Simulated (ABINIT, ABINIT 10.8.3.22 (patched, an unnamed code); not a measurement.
**RbBr (Fm-3m): G0W0 on several meshes in ABINIT**

Wanted: mesh dependence and cost of G0W0 for RbBr (Fm-3m).

Program: ABINIT 10.8.3.22 (patched build). Level of theory: PBE and many-body steps on it, plane waves. Results are calculated unless marked as measured.

Most raw output is cut from this account.

The database entry behind the starting cell differs from later determinations by our own check (about 0.5 % short), so it need not match the best structure at ambient conditions.

### 1. Set-up

Symmetry: Fm-3m, No. 225, cubic system. Conventional cell: a = 6.854 Å, b = 6.854 Å, c = 6.854 Å, α = 90.00°, β = 90.00°, γ = 90.00°. Nearest to Rb lie 6 Br at 3.43 Å. Br has 6 Rb at 3.43 Å nearest. Farther neighbours and most contacts between anions are not listed.

As a file:

```cif
data_structure
_symmetry_space_group_name_H-M 'P 1'
_symmetry_Int_Tables_number 1
_cell_length_a 4.8465
_cell_length_b 4.8465
_cell_length_c 4.8465
_cell_angle_alpha 60.000
_cell_angle_beta 60.000
_cell_angle_gamma 60.000
_cell_volume 80.50
loop_
_atom_site_label
_atom_site_type_symbol
_atom_site_fract_x
_atom_site_fract_y
_atom_site_fract_z
_atom_site_occupancy
Rb1 Rb 0.00000 0.00000 0.00000 1
Br2 Br 0.50000 0.50000 0.50000 1
```

The cell and positions come from the Crystallography Open Database and are kept as given unless a step says otherwise.

### 2. Empty states on the mesh, 4×4×4 mesh, 150 bands

This step: ABINIT 10.8.3.22 (patched build); DFT, PBE, plane waves, norm-conserving pseudopotentials.

The sums over transitions need many empty states on a uniform mesh; this step solves for them.

run.abi reads:

```
acell 3*1.0 Angstrom
rprim 
  0.000000000000 3.427000000000 3.427000000000
  3.427000000000 0.000000000000 3.427000000000
  3.427000000000 3.427000000000 -0.000000000000
ntypat 2
znucl 37 35
natom 2
typat 1 2
xred 
  0.000000000000 0.000000000000 0.000000000000
  0.500000000000 0.500000000000 0.500000000000
pp_dirpath "pseudos"
pseudos "Rb.upf, Br.upf"
ecut 19
ngkpt 4 4 4
nshiftk 1
shiftk 0 0 0
kptopt 1
chksymbreak 0
iscf -2
irdden 1
istwfk *1
nband 150
nbdbuf 12
tolwfr 1e-09
nstep 60
prtvol 0
indata_prefix "in"
outdata_prefix "out"
tmpdata_prefix "tmp"
```

Run with:

```sh
$ abinit run.abi > log
```

Wall time 69 s (1 MPI rank of Arm Neoverse V2, shared host); peak memory 0.1 GiB.

This step gave:

```
gap                                                           : 4.364 eV
k of the valence top                                          : 0, 0, 0
k of the conduction bottom                                    : 0, 0, 0
least direct gap                                              : 4.364 eV
k points computed                                             : 8
lowest point of the top converged band, above the valence top : 74.3693 eV
```

On this mesh the gap is 4.364 eV.

The density comes from a self-consistent run that is not shown.

### 3. Screening, 4×4×4 mesh, 61 bands, screening to 114.3 eV

The RPA dielectric matrix is built and inverted for each q.

This step: RPA screening on PBE, plane waves, norm-conserving pseudopotentials.

run.abi, as its differences from that of step 2:

```diff
@@ -20,10 +20,11 @@
 chksymbreak 0
-iscf -2
-irdden 1
 istwfk *1
-nband 150
-nbdbuf 12
-tolwfr 1e-09
-nstep 60
-prtvol 0
+occopt 1
+irdwfk 1
+optdriver 3
+nband 61
+ecuteps 4.2
+inclvkb 2
+awtr 1
+symchi 1
 indata_prefix "in"
```

Run with:

```sh
$ abinit run.abi > log
```

Run time: 25 s. Hardware: 1 MPI rank; peak memory 0.23 GiB.

This step gave:

```yaml
eps_infinity_with_local_fields_on_this_mesh_along_the_program_s_q_direction: 2.358
the_same_without_local_fields: 2.834
plasma_frequency: 16.56 eV
plane_waves_in_the_screening_matrix: 229
```

Local fields lower ε∞ by 17 %.

### 4. 4×4×4

The self-energy is evaluated for the states that the input lists, and the levels follow from it, in one-shot runs by the linearised quasiparticle equation.

This step: G0W0 on PBE, plane waves, norm-conserving pseudopotentials.

run.abi, as its differences from that of step 3:

```diff
@@ -23,8 +23,15 @@
 irdwfk 1
-optdriver 3
+optdriver 4
 nband 61
+gwcalctyp 0
+ecutsigx 19
+symsigma 1
+nkptgw 1
+kptgw 
+  0.0000000000 0.0000000000 0.0000000000
+bdgw 
+  6 12
 ecuteps 4.2
-inclvkb 2
-awtr 1
-symchi 1
+irdscr 1
+ppmodel 1
 indata_prefix "in"
```

Run with:

```sh
$ abinit run.abi > log
```

Run time: 8.9 s. Hardware: 1 MPI rank; peak memory 0.26 GiB.

This step gave:

```yaml
g0w0_gap_on_the_points_computed: 6.547 eV
starting_gap_on_the_mesh: 4.364 eV
k_of_the_valence_top: 0, 0, 0
k_of_the_conduction_bottom: 0, 0, 0
z_at_the_valence_top: 0.817
z_at_the_conduction_bottom: 0.87
least_direct_g0w0_gap_on_the_computed_points: 6.547 eV
```

The gap on the mesh goes from 4.36 eV to 6.55 eV, a correction of +2.18 eV.

### 5. Empty states on the mesh, 2×2×2 mesh, 67 bands

This step: DFT, PBE, plane waves, norm-conserving pseudopotentials.

run.abi, as its differences from that of step 4:

```diff
@@ -15,3 +15,3 @@
 ecut 19
-ngkpt 4 4 4
+ngkpt 2 2 2
 nshiftk 1
@@ -20,18 +20,10 @@
 chksymbreak 0
+iscf -2
+irdden 1
 istwfk *1
-occopt 1
-irdwfk 1
-optdriver 4
-nband 61
-gwcalctyp 0
-ecutsigx 19
-symsigma 1
-nkptgw 1
-kptgw 
-  0.0000000000 0.0000000000 0.0000000000
-bdgw 
-  6 12
-ecuteps 4.2
-irdscr 1
-ppmodel 1
+nband 67
+nbdbuf 6
+tolwfr 1e-09
+nstep 60
+prtvol 0
 indata_prefix "in"
```

Run with:

```sh
$ abinit run.abi > log
```

Wall time 9.5 s (1 MPI rank); peak memory 0.06 GiB.

Numbers from this step:

```
gap                                                           : 4.364 eV
k of the valence top                                          : 0, 0, 0
k of the conduction bottom                                    : 0, 0, 0
least direct gap                                              : 4.364 eV
k points computed                                             : 3
lowest point of the top converged band, above the valence top : 38.05 eV
```

On this mesh the gap is 4.364 eV.

### 6. Screening, 2×2×2 mesh, 61 bands, screening to 114.3 eV

This step: RPA screening on PBE, plane waves, norm-conserving pseudopotentials.

run.abi, as its differences from that of step 5:

```diff
@@ -20,10 +20,11 @@
 chksymbreak 0
-iscf -2
-irdden 1
 istwfk *1
-nband 67
-nbdbuf 6
-tolwfr 1e-09
-nstep 60
-prtvol 0
+occopt 1
+irdwfk 1
+optdriver 3
+nband 61
+ecuteps 4.2
+inclvkb 2
+awtr 1
+symchi 1
 indata_prefix "in"
```

Run with:

```sh
$ abinit run.abi > log
```

Run time: 3.5 s. Hardware: 1 MPI rank; peak memory 0.13 GiB.

Numbers from this step:

```
ε∞ with local fields, on this mesh, along the program's q direction : 2.634
the same without local fields                                       : 3.141
plasma frequency                                                    : 16.56 eV
plane waves in the screening matrix                                 : 229
```

### 7. 2×2×2

This step: G0W0 on PBE, plane waves, norm-conserving pseudopotentials.

run.abi, as its differences from that of step 6:

```diff
@@ -23,8 +23,15 @@
 irdwfk 1
-optdriver 3
+optdriver 4
 nband 61
+gwcalctyp 0
+ecutsigx 19
+symsigma 1
+nkptgw 1
+kptgw 
+  0.0000000000 0.0000000000 0.0000000000
+bdgw 
+  6 12
 ecuteps 4.2
-inclvkb 2
-awtr 1
-symchi 1
+irdscr 1
+ppmodel 1
 indata_prefix "in"
```

Run with:

```sh
$ abinit run.abi > log
```

Elapsed: 4.3 s, on 1 MPI rank; peak memory 0.14 GiB.

This step gave:

```yaml
g0w0_gap_on_the_points_computed: 6.333 eV
starting_gap_on_the_mesh: 4.364 eV
k_of_the_valence_top: 0, 0, 0
k_of_the_conduction_bottom: 0, 0, 0
z_at_the_valence_top: 0.82
z_at_the_conduction_bottom: 0.868
least_direct_g0w0_gap_on_the_computed_points: 6.333 eV
```

Against G0W0 in ABINIT (4×4×4 mesh, 61 bands, screening to 114.3 eV, Godby-Needs plasmon pole), the gap moves by −0.214 eV.

### 8. The runs together

Times are wall times on 1 MPI rank of Arm Neoverse V2, shared host, good to a factor of about two. A run's time includes the screening step that it read.

```
  run   mesh  bands  screening cutoff (eV)  DFT gap (eV)  gap on the mesh (eV)  direct (eV)  ε∞ used   time
4×4×4  4×4×4     61                  114.3         4.364                 6.547        6.547     2.36   33 s
2×2×2  2×2×2     61                  114.3         4.364                 6.333        6.333     2.63  7.8 s
```

### 9. Summary of results

- 4×4×4: 6.547 eV
- 2×2×2: 6.333 eV
- known limits: not at the basis limit; no spin-orbit coupling; coarse k mesh

**Reading.** 2×2×2: −0.214 eV against 4×4×4. Bands and cutoff are finite, so the gap is not at the basis limit. The miss can reach some tenths of an eV and take either sign; the mesh is an error of its own. In the G0W0 runs levels were corrected at 1 k point alone, so a gap called «on the mesh» is the least over those, and an edge elsewhere would be missed. The many-body steps are scalar-relativistic: spin-orbit coupling is not in them.

[Paths, hosts, dates, memory and timing lines, banners, echoed tables and standing remarks are left out of the program output.]

[Logs are printed without paths, hosts, clocks, repeated set-up lines and the standing remarks that a program may print on its own settings, such as how far it seeks lower states.]

[Runs of the session that timed out or met a known fault of the program may be left out.]

[Hosts, paths, dates, database ids (printed as entryN), source tags and the programs' standing remarks are cut or masked in the printed files.]

[G0W0 gaps are taken among the corrected bands and points alone; a level outside them can change the order at an edge.]

[Where the unnamed code stands beside ABINIT at settings called matched, ABINIT's density can come from a denser mesh and the files from another edition; pairs whose starting gaps differed by over 0.03 eV were left out, so agreement reads better than it is.]
